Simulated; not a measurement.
# Optical response of ZrO2 (Cubic zirconia)

Wanted: where ZrO2 (Cubic zirconia) starts to absorb, how strongly, and its refractive index. The cell comes from an older database entry, whose edges can differ from later determinations, mostly by under a per cent.

Method: DFT, PBE, plane-wave PAW, default files, scalar-relativistic, independent-particle optical response without local fields.

The database entry behind the starting cell differs from later determinations by our own check (about 0.5 % short), so it need not match the best structure at ambient conditions.

## (1) Starting point

It takes space group Fm-3m (No. 225, cubic). Conventional cell: a = 5.070 Å, b = 5.070 Å, c = 5.070 Å, α = 90.00°, β = 90.00°, γ = 90.00°. Nearest to Zr lie 8 O at 2.20 Å. Nearest to O lie 4 Zr at 2.20 Å. Farther neighbours and most contacts between anions are not listed.

## (2) Ground state and bands

The self-consistent density comes first; it also tells whether there is a gap, which decides the occupations and the need for a Drude term.

This step: DFT, PBE, plane-wave PAW, default files, scalar-relativistic, ground state.

input.yaml

```yaml
crystal:
  lattice:
    - [0.0, 2.535, 2.535]
    - [2.535, 0.0, 2.535]
    - [2.535, 2.535, 0.0]
  atoms:
    - { symbol: Zr, position: [0.0, 0.0, 0.0] }
    - { symbol: O, position: [0.75, 0.75, 0.75] }
    - { symbol: O, position: [0.25, 0.25, 0.25] }
kpoints:
  mp_grid: { grid: [8, 8, 8] }
  band_path:
    path:
      - [[0.0, 0.0, 0.0], [0.5, 0.0, 0.5], [0.5, 0.25, 0.75], [0.375, 0.375, 0.75], [0.0, 0.0, 0.0], [0.5, 0.5, 0.5], [0.625, 0.25, 0.625], [0.5, 0.25, 0.75], [0.5, 0.5, 0.5], [0.375, 0.375, 0.75]]
      - [[0.625, 0.25, 0.625], [0.5, 0.0, 0.5]]
    npoints: 6
scf:
  occupations: { method: fermi_dirac, width: 0.05 }
  n_extra_bands: 7
hamiltonian:
  xc: pbe
  pseudopotentials: { kind: paw }
output:
  forces: true
  stress: true
  populations: true
  write_bands: true
  write_density: true
  write_potential: true
  elf: true
  volumetric_format: npy
```

Started as:

```bash
$ dft run input.yaml --threads 4 --pin off --max-ram 8192MiB --backend cpu --events-out ev --progress --plain --runs-dir out
```

Numbers of over 12 decimals in the logs are rounded to 6 here.

The log of the run:

```text
scf.n_extra_bands = 7 over 12 filled bands (N_el = 24.0): the run solves 19 bands
Engine: dft, x86_64-unknown-linux-gnu
Pseudopotentials: kind: paw
Pseudopotential: Zr, paw, valence charge 12, recommended cutoff 420 eV (normal), Zr.paw
Pseudopotential: O, paw, valence charge 6, recommended cutoff 420 eV (normal), O.paw
Functional definition: PBE
  parameter kappa = 0.804
  parameter beta = 0.066725
  exchange = pbe_x(kappa = kappa, mu = beta*pi^2/3)
  correlation = pbe_c(beta = beta)
Crystal: 3 atoms, lattice volume = 32.581 Å³
Basis set: ecut = 420 eV, 609 PW (Γ), exchange–correlation on 48×48×48 points (8 copies of the dense FFT grid, shifted against one another)
Bands: 19, of which v1, the nominal top of the filled ones, is band 12 counted from 1 (11 counted from 0)
Symmetry: 48 space group operations
Space group: Fm-3m (ITA 225), of the structure as read, at distance tolerance 3.2e-5 Å
k-points: 29 of 512
Non-local potential: Zr, projectors of the file, l = 0: 3, l = 1: 2, l = 2: 2, l = 3: 2
Non-local potential: O, projectors of the file, l = 0: 2, l = 1: 2, l = 2: 1
PAW form: soft (Blöchl's): semilocal exchange-correlation on the pseudo side does not see the compensation charge
PAW one-centre angular grid: Zr, 590 points (default); XC on 64 Gauss nodes
PAW one-centre angular grid: O, 110 points (default); XC on 64 Gauss nodes
Initial density: superposition of atomic densities (neutral atoms: chi_scale 0, normalization atom), corrected by the library's trained network
Initial wavefunctions: pseudopotential atomic-orbital guess
Functional: x = pbe(κ = 0.804, μ = 0.219515), c = pbe(β = 0.066725)
SCF iter   1: F=—  HF=-5323.802096 eV  |F-HF|=—  |Δ(HF+E_count)|=         —  Δρ=2.20e-3  dr2=1.04e-3  ethr=1.77e-3  ⟨swp⟩=5.4  Hψ=2542  notcnv=0  defer=14
preconditioner: auto → none  [insulator: Δε(μ)=3.425 eV  Ē_g=19.681 eV  σ=0.050 eV  W_gap=1.00  n_scr=14 (ndim 8)  ℏωp=30.5 eV  f_vac=0.023  D(μ)=0.00/eV (n_scr^D=0)  ε∞_Penn≈3.4]
SCF iter   2: F=—  HF=-5323.801787 eV  |F-HF|=—  |Δ(HF+E_count)|=   3.09e-4  Δρ=1.45e-3  dr2=5.17e-4  ethr=4.33e-6  ⟨swp⟩=2.1  Hψ=1241  notcnv=0  defer=31
SCF iter   3: F=—  HF=-5323.801695 eV  |F-HF|=—  |Δ(HF+E_count)|=   9.26e-5  Δρ=5.94e-4  dr2=1.80e-5  ethr=2.15e-6  ⟨swp⟩=2.3  Hψ=704  notcnv=0  defer=31
SCF iter   4: F=—  HF=-5323.801644 eV  |F-HF|=—  |Δ(HF+E_count)|=   5.08e-5  Δρ=1.80e-4  dr2=2.00e-6  ethr=7.49e-8  ⟨swp⟩=2.0  Hψ=840  notcnv=0  defer=31
iter 5 did not close the SCF: its close was put off for the readings that it lacked (scf_convergence_deferred on its scf_iter line)
SCF iter   5: F=-5323.801652 eV  HF=-5323.801652 eV  |F-HF|=3.05e-8  |Δ(HF+E_count)|=   8.17e-6  Δρ=1.66e-5  dr2=3.53e-8  ethr=8.34e-9  ⟨swp⟩=2.0  Hψ=859  notcnv=0  defer=31
SCF iter   6: F=-5323.801652 eV  HF=-5323.801652 eV  |F-HF|=2.25e-10  |Δ(HF+E_count)|=   4.23e-8  Δρ=2.52e-6  dr2=1.53e-9  ethr=1.47e-10  ⟨swp⟩=9.4  Hψ=3154  notcnv=0
SCF 1 converged in 6 iterations: F = -5323.801652 eV  dr2 = 1.53e-9
  greatest PAW one-centre occupation: 0.995 electrons in one spin orbital (limit 2), on the Zr atom at site 0 (counted from 0), in its partial waves of l = 0
NSCF: frozen V_eff on 62 k-points
SCF converged after 6 iterations
Free energy (F): -5323.801652 eV
Harris-Foulkes:  -5323.801652 eV  (|F-HF|=2.25e-10)
Internal energy: -5323.801652 eV  (E = F + TS)
E sigma→0 (E₀):  -5323.801652 eV
Fermi energy:    14.061087 eV
--- Per-component energies (eV) ---
  E_band       = -56.252327
  E_kinetic    = 689.111717
  E_local      = -1130.942756  (includes V_loc(G=0)·N_el)
  E_nonlocal   = 171.186959
  E_hartree    = 373.964006
  E_xc         = -312.418216
  E_vxc        = -383.464181  (∫ρ·V_xc dr)
  E_paw        = -3268.957126  (= ΣΔE_a)
  E_vpaw       = -150.076221  (= ΣTr[D̂ρ^β])
  E_aug_tail   = 0.005057  (compensation charges beyond the density's cutoff)
  E_ewald      = -1845.751294
  E_smearing   = -0.000000  (= −TS)
  E_closure    = -0.000000  (closes the sum)
  Σ components = -5323.801652   (vs F -5323.801652, Δ=0.00e0)
--- Forces (eV/Å), atoms counted from 1 ---
  atom   1  Zr    -0.00000000     0.00000000     0.00000000
  atom   2  O      0.00000000    -0.00000000     0.00000000
  atom   3  O     -0.00000000    -0.00000000     0.00000000
  max |Σ_I F_I| component: 4.63e-18 eV/Å
--- Stress (GPa, compression-positive) ---
        6.758792       0.000000      -0.000000
       -0.000000       6.758792      -0.000000
        0.000000       0.000000       6.758792
  P = ⅓ Tr σ = 6.7588 GPa (67.588 kbar)
--- Band table (eV; the first three rows and the last of 29) ---
  k-point 0: bands = [... 8 lower, 7.0461, 11.8101, 11.8101, 11.8101, 15.7383, 15.7383, 19.0149, 21.8530, ... 3 higher]
  k-point 1: bands = [... 8 lower, 7.4743, 11.4411, 11.5270, 11.5270, 16.0295, 16.0295, 19.4809, 21.3282, ... 3 higher]
  k-point 2: bands = [... 8 lower, 8.4798, 10.7065, 11.0337, 11.0337, 16.4478, 16.4478, 19.2558, 21.1863, ... 3 higher]
  k-point 28: bands = [... 8 lower, 9.9492, 9.9492, 10.9535, 12.1406, 16.8435, 16.9884, 18.7376, 18.7376, ... 3 higher]
--- Löwdin populations: 3 sites ---
  site symbol       q [e]
     0     Zr     10.5283
     1      O      6.6852
     2      O      6.6852
  spilling = 0.004222 (of n_electrons = 24.000000)
```

The job ended after 0.49 s (4 threads of AMD EPYC 9R14 (Zen 4), shared host; peak memory 0.38 GiB; 1.4 s of CPU time).

This step gave:

```
free energy                  : -5323.8017 eV
Fermi energy                 : 14.06 eV
gap by band count            : 3.393 eV
electrons                    : 24
symmetry operations          : 48
pressure                     : 6.759 GPa
gap on the k-mesh            : 3.393 eV
volume                       : 32.58 Å³
gap on the path              : 3.393 eV
least direct gap on the path : 3.844 eV
```

There is a gap, 3.39 eV on the path, so no carriers' term is needed. The cell is left with a pressure of 6.8 GPa, as it stands unrelaxed at this level.

Electronic bands along the path, in eV, zero at the Fermi level; v1 is the highest filled band, c1 the lowest empty one:

```csv
point,v4,v3,v2,v1,c1,c2,c3,c4
Γ,-7.01,-2.25,-2.25,-2.25,1.68,1.68,4.95,7.79
halfway,-5.49,-4.78,-2.29,-2.29,2.31,2.53,6.31,6.31
X,-4.88,-3.24,-3.24,-1.72,2.13,3.08,4.22,5.67
halfway,-4.66,-3.51,-3.18,-1.81,2.40,3.07,4.32,5.28
W,-4.11,-4.11,-3.11,-1.92,2.78,2.93,4.68,4.68
halfway,-4.47,-3.96,-3.01,-2.00,2.54,3.03,4.55,4.96
K,-4.81,-3.95,-2.93,-2.05,2.36,3.09,4.55,5.09
halfway,-4.84,-4.17,-3.85,-2.19,2.16,2.84,5.27,5.95
Γ,-7.01,-2.25,-2.25,-2.25,1.68,1.68,4.95,7.79
halfway,-5.58,-3.35,-3.03,-3.03,2.39,2.39,5.20,7.12
L,-4.26,-4.20,-3.37,-3.37,2.33,2.33,4.47,6.87
halfway,-5.16,-3.68,-3.29,-2.83,2.37,2.71,4.51,5.91
U,-4.81,-3.95,-2.93,-2.05,2.36,3.09,4.55,5.09
halfway,-4.47,-3.96,-3.01,-2.00,2.54,3.03,4.55,4.96
W,-4.11,-4.11,-3.11,-1.92,2.78,2.93,4.68,4.68
halfway,-5.05,-3.76,-3.03,-2.82,2.46,2.73,4.53,5.72
L,-4.26,-4.20,-3.37,-3.37,2.33,2.33,4.47,6.87
halfway,-5.16,-3.68,-3.29,-2.83,2.37,2.71,4.51,5.91
K,-4.81,-3.95,-2.93,-2.05,2.36,3.09,4.55,5.09
jump to U,-4.81,-3.95,-2.93,-2.05,2.36,3.09,4.55,5.09
halfway,-4.87,-3.44,-3.15,-1.78,2.26,3.08,4.28,5.44
X,-4.88,-3.24,-3.24,-1.72,2.13,3.08,4.22,5.67
```

Electrostatic potential energy in the ac plane of a cell with a along [110], b along [-110] and c along [001] of the cube at fractional y = 0.000, with atoms of Zr and O within 0.2 Å of it. With pseudopotentials it is smooth inside the atoms' cores, unlike the true potential.

Ten even steps from '0' (-62 eV) to '9' (17 eV), each cell a mean:
```
01689997300168999730
35798788633579878863
78974368877897436887
99973259999997325999
99986579999998657999
99999999999999999999
99999999999999999999
99999999999999999999
99998799999999879999
99974369999997436999
89973258988997325898
57885578765788557876
13799998511379999851
01589997300158999730
```

Valence density in the ac plane of a cell with a along [110], b along [-110] and c along [001] of the cube at fractional y = 0.000, with atoms of Zr and O within 0.2 Å of it. It is the smooth field of the valence electrons, not physical close to the nuclei.

Ten even steps from '_' (0.0 e/Å³) to '@' (6.8 e/Å³), each cell a mean:
```
++==..__________--++++==..__________--++
--::__..::::..__..----::__..::::..__..--
______::**%%==..__________::**%%==..____
______::%%@@++..__________::%%@@++..____
______..==++::____________..==++::______
________....________________....________
________________________________________
________________________________________
________::::..______________::::..______
______::**##--____________::**##--______
______::%%@@++..__________::%%@@++..____
....__..==++::____......__..==++::____..
++--..__....____::==++--..__....____::==
==++::________..--++==++::________..--++
```

## (3) Spectrum

The spectrum is a sum over vertical transitions between filled and empty bands at the fixed density, so many empty bands are needed.

This step: DFT, PBE, plane-wave PAW, default files, scalar-relativistic, independent-particle optical response without local fields.

input.yaml, the sections that differ from step 2:

```yaml
kpoints:
  mp_grid: { grid: [8, 8, 8] }
scf:
  occupations: { method: fixed }
output:
  optics:
    e_range: [0, 22]
    de: 0.05
    sigma: 0.1
    nscf_kmesh: { grid: [12, 12, 12] }
    bands: { spectra_wanted_up_to: 22 }
# crystal, hamiltonian: as in step 2
```

The log of the run:

```text
[...]
Crystal: 3 atoms, lattice volume = 32.581 Å³
Basis set: ecut = 420 eV, 609 PW (Γ)
Bands: 16, of which v1, the nominal top of the filled ones, is band 12 counted from 1 (11 counted from 0)
Symmetry: 48 space group operations
[...]
k-points: 29 of 512
[...]
SCF iter   1: F=—  HF=-5323.802494 eV  |F-HF|=—  |Δ(HF+E_count)|=         —  Δρ=2.19e-3  dr2=1.01e-3  ethr=1.77e-3  ⟨swp⟩=4.0  Hψ=2024  notcnv=0  defer=58
[...]
SCF iter   8: F=-5323.801809 eV  HF=-5323.801809 eV  |F-HF|=1.82e-12  |Δ(HF+E_count)|=  2.00e-11  Δρ=7.04e-8  dr2=8.16e-13  ethr=1.00e-12  ⟨swp⟩=2.9  Hψ=1919  notcnv=0
SCF 1 converged in 8 iterations: F = -5323.801809 eV  dr2 = 8.16e-13
[...]
NSCF: frozen V_eff on 72 k-points
[...]
output.optics: what the bands over the 34 summed would add to eps1, eps2 and the energy-loss function is held between a lower and an upper bound (7 Lanczos steps). eps1, eps2 and their loss function (loss_summed_bands) are given on every row as the summed bands alone make them. Along an axis, on a row where the two bounds hold the loss function to about 1 % of the greater of itself and 0.5 % of |1/eps|, its cell (loss_completed) is given, with the completed eps1 and eps2 that it is formed of (a cell that is left empty reads nan in the table and null in the record). The two bounds hold it so along every axis on all 441 rows up to 22.000 eV. [rest of the remark cut]
SCF converged after 8 iterations
Free energy (F): -5323.801809 eV
[...]
Internal energy: -5323.801809 eV  (E = F + TS)
E sigma→0 (E₀):  -5323.801809 eV
Fermi energy:    12.345567 eV
[...]
--- Band table (eV; the first three rows and the last of 29) ---
  k-point 0: bands = [... 8 lower, 7.0461, 11.8101, 11.8101, 11.8101, 15.7383, 15.7383, 19.0150, 21.8533]
  k-point 1: bands = [... 8 lower, 7.4743, 11.4411, 11.5270, 11.5270, 16.0295, 16.0295, 19.4810, 21.3285]
  k-point 2: bands = [... 8 lower, 8.4798, 10.7065, 11.0337, 11.0337, 16.4479, 16.4479, 19.2560, 21.1866]
  k-point 28: bands = [... 8 lower, 9.9492, 9.9492, 10.9535, 12.1406, 16.8435, 16.9884, 18.7379, 18.7379]
```

The job ended after 4.9 s (4 threads; peak memory 0.84 GiB).

This step gave:

- electronic dielectric constant ε∞, mean over x, y and z (by symmetry where fewer were run): 5.901
- absorption onset, first axis (α over 10⁴ cm⁻¹, or the direct gap if that lies higher): 3.854 eV
- main peak of Im epsilon, first axis: 8.655 eV
- centre of weight of the strongest loss peak in the window: 13.51 eV
- least direct gap on the mesh: 3.844 eV
- bands summed: 34
- spectra valid up to: 33.86 eV
- program's estimate of the k-sum error in Im epsilon: 0.92 %
- electrons in the f-sum: 17.49

Table of Im ε, any direction by photon energy; read off at these points:

```csv
photon energy (eV),"Im ε, any direction"
3.50,0
4.00,1.37
4.50,3.57
5.00,3.92
5.50,5.03
6.00,5.08
6.50,5.82
7.00,6.89
7.50,10.3
8.00,12.1
8.20,12.3
8.50,10.9
8.65,12.5
9.00,7.42
9.50,4.89
10.00,4.44
10.50,4.01
10.60,4.50
11.00,3.49
11.50,2.19
12.00,1.58
12.50,1.04
13.00,0.403
13.50,0.300
14.00,0.413
14.50,0.809
15.00,0.785
15.50,0.997
16.00,1.00
16.50,1.15
17.00,0.605
17.50,0.501
18.00,0.518
18.50,0.964
19.00,1.99
19.50,1.86
20.00,2.15
20.50,3.07
21.00,2.54
21.50,2.14
22.00,1.65
```

Table of Re ε, any direction by photon energy:

photon energy (eV), Re ε, any direction and a bar from the least value:
```
      0.0        5.9 #####################
      0.5        5.9 #####################
      1.0        6.0 #####################
      1.5        6.1 #####################
      2.0        6.3 ######################
      2.5        6.6 ######################
      3.0        7.1 #######################
      3.5        7.9 #########################
      4.0       10.3 ##############################
      4.5        8.4 ##########################
      5.0        8.3 ##########################
      5.5        7.3 ########################
      6.0        7.9 #########################
      6.5        7.2 ########################
      7.0        8.8 ###########################
      7.5        6.5 ######################
      8.0        3.6 ################
      8.5        0.3 #########
      9.0       -4.3 
      9.5       -2.7 ###
     10.0       -1.8 #####
     10.5       -1.0 #######
     11.0       -2.4 ####
     11.5       -2.2 ####
     12.0       -1.5 ######
     12.5       -1.5 ######
     13.0       -0.7 #######
     13.5        0.0 #########
     14.0        0.5 ##########
     14.5        0.9 ###########
     15.0        0.9 ###########
     15.5        1.2 ###########
     16.0        1.0 ###########
     16.5        0.7 ##########
     17.0        0.9 ###########
     17.5        1.3 ###########
     18.0        1.8 #############
     18.5        2.4 ##############
     19.0        2.1 #############
     19.5        1.8 #############
     20.0        1.9 #############
     20.5        1.2 ###########
     21.0        0.3 ##########
     21.5        0.1 #########
     22.0        0.1 #########
```

Table of reflectivity at normal incidence, any direction by photon energy; read off at these points:

photon energy (eV), reflectivity at normal incidence, any direction (%) and a bar:
```
     0.00       17.4 ########
     0.50       17.4 ########
     1.00       17.6 ########
     1.50       18.0 ########
     2.00       18.6 #########
     2.50       19.4 #########
     3.00       20.6 ##########
     3.50       22.5 ###########
     4.00       27.8 #############
     4.50       26.2 ############
     5.00       26.5 #############
     5.50       26.9 #############
     6.00       27.7 #############
     6.50       28.2 #############
     7.00       31.6 ###############
     7.50       36.7 ##################
     8.00       41.1 ####################
     8.50       43.2 #####################
     9.00       53.3 ##########################
     9.50       46.4 ######################
    10.00       40.8 ####################
    10.50       34.2 ################
    11.00       46.8 #######################
    11.50       50.1 ########################
    11.70       51.4 #########################
    12.00       45.7 ######################
    12.50       54.6 ###########################
    12.90       61.6 ##############################
    13.00       60.1 #############################
    13.50       25.4 ############
    14.00        3.7 #
    14.50        3.8 #
    15.00        3.5 #
    15.50        4.3 #
    16.00        4.7 ##
    16.40        8.0 ###
    16.50        7.8 ###
    17.00        2.3 
    17.50        1.5 
    18.00        3.0 #
    18.50        6.4 ##
    19.00       10.4 ####
    19.50        9.6 ####
    20.00       11.2 #####
    20.50       17.9 ########
    21.00       19.4 #########
    21.50       19.4 #########
    22.00       16.8 ########
```

Values under 1 per cm are given as 1. Absorption coefficient, any direction against photon energy:

```csv
photon energy (eV),"absorption coefficient, any direction (1/cm)"
0.00,1
1.00,1
2.00,1
3.00,1
4.00,86607
5.00,3.4e5
6.00,5.3e5
7.00,7.7e5
8.00,1.7e6
9.00,2.3e6
10.00,1.8e6
11.00,2.0e6
12.00,1.6e6
13.00,1.2e6
14.00,3.8e5
15.00,5.9e5
16.00,7.3e5
17.00,5.3e5
18.00,3.5e5
19.00,1.2e6
20.00,1.4e6
21.00,2.2e6
22.00,1.9e6
```

Table of refractive index n and extinction k by photon energy:

```csv
photon energy (eV),n,k
0,2.43,0
1,2.45,0
2,2.51,0
3,2.66,0
4,3.21,0.214
5,2.96,0.664
6,2.94,0.865
7,3.16,1.09
8,2.85,2.13
9,1.46,2.54
10,1.22,1.82
11,0.954,1.83
12,0.587,1.34
13,0.228,0.882
14,0.778,0.265
15,1.02,0.386
16,1.11,0.452
17,0.990,0.305
18,1.37,0.189
19,1.57,0.635
20,1.55,0.696
21,1.20,1.06
22,0.945,0.874
```

[end of part 1 of 2]

[Logs are printed without paths, hosts, clocks, repeated set-up lines and the standing remarks that a program may print on its own settings, such as how far it seeks lower states.]

[Hosts, paths, dates, database ids (printed as entryN), source tags and the programs' standing remarks are cut or masked in the printed files.]
